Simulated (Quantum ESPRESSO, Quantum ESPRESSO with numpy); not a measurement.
## BeSe: strain of the second free axis against imposed strain, fitted and tested on a withheld row

The database entry behind the starting cell differs from later determinations by our own check (about 1.3 % short), so it need not match the best structure at ambient conditions.

System: BeSe, 1 Be and 1 Se in the cell. From the study “BeSe under uniaxial strain along [110]”.

Method: DFT PBE, scalar-relativistic, plane waves, GBRV ultrasoft pseudopotentials (Quantum ESPRESSO 7.5). Settings shared by all rows: cutoff 45 Ry, 6×6×6 k-mesh. Under compression the gap changes by -91 meV for each per cent of compression (line through 5 points, worst residual 2 meV). Under tension the gap changes by -59 meV for each per cent of tension (line through 5 points, worst residual 1 meV). The strain splits the valence top: the next level lies 79 meV below it at -1 % and 9 meV below it at +1 %. Without spin–orbit coupling, spacings that are not well above its splitting, and the hole masses, are not those of the real crystal. Semilocal functionals usually give gaps that are too small, and light masses that are too light along with them. Spin–orbit coupling is left out, which can shift and split bands of the heavier elements.

Strain along [110] imposed, the two axes across it free; first free axis [1-10], second [001].

Results; the value marked ? is withheld:

```
imposed strain  strain of the second free axis
         -0.02                         0.00757
        -0.015                         0.00572
         -0.01                         0.00386
        -0.005                               ?
             0                         0.00015
         0.005                        -0.00176
          0.01                        -0.00365
         0.015                        -0.00555
          0.02                        -0.00745
```

What strain of the second free axis should the row at imposed strain = -0.005 hold? Fit a suitable law to the other rows.

**Law.** Within linear elasticity a free axis answers in proportion to the imposed strain x; a constant takes up the residual stress of the start and a quadratic term the anharmonic part. In symbols, η = c0 + c1 x + c2 x².

**Fit.** Least squares on 8 rows gives c0 = 1.3004e-4, c1 = -0.375578 and c2 = -0.184686.

```
imposed strain  computed        fit  computed − fit
         -0.02   0.00757   0.007568        0.000002
        -0.015   0.00572   0.005722       -0.000002
         -0.01   0.00386   0.003867       -0.000007
             0   0.00015   0.000130        0.000020
         0.005  -0.00176  -0.001752       -0.000008
          0.01  -0.00365  -0.003644       -0.000006
         0.015  -0.00555  -0.005545       -0.000005
          0.02  -0.00745  -0.007455        0.000005
```

The ratio is c1 = -0.376.

**Prediction.** At imposed strain = -0.005 the law predicts 0.002003. The computed value is 0.00201, within one unit of its last digit of the prediction. The row lies between fitted rows, so this is an interpolation. The miss is of the size of the rounding of the printed values.

Wall times in the study that this comes from, which may hold more runs than are used here (Quantum ESPRESSO's pw.x, PBE, BeSe, 2 atoms, cutoff 45 Ry), all on 4 MPI ranks of Arm Neoverse V1, shared host:

| run | k-mesh | dense mesh | runs | wall time |
| --- | --- | --- | --- | --- |
| SCF | 6×6×6 | – | 3 | 2 to 2.6 s each |
| cell relaxation | 6×6×6 | – | 1 | 8.7 s |
| relaxation of atoms | 6×6×6 | – | 17 | 3.9 to 11 s each |
| states at fixed density | 8×8×8 | 8×8×8 | 9 | 9.4 to 9.7 s each |
| bands at fixed density | – | – | 18 | 5.7 to 16 s each |

Each time is that of one step. Some steps read the files of earlier runs, which need not all be listed here.

[Launcher and loader lines and one remark on files are left out of these logs.]

[Logs are printed without paths, hosts, clocks, repeated set-up lines and the standing remarks that a program may print on its own settings, such as how far it seeks lower states.]

[Hosts, paths, dates, database ids (printed as entryN), source tags and the programs' standing remarks are cut or masked in the printed files.]
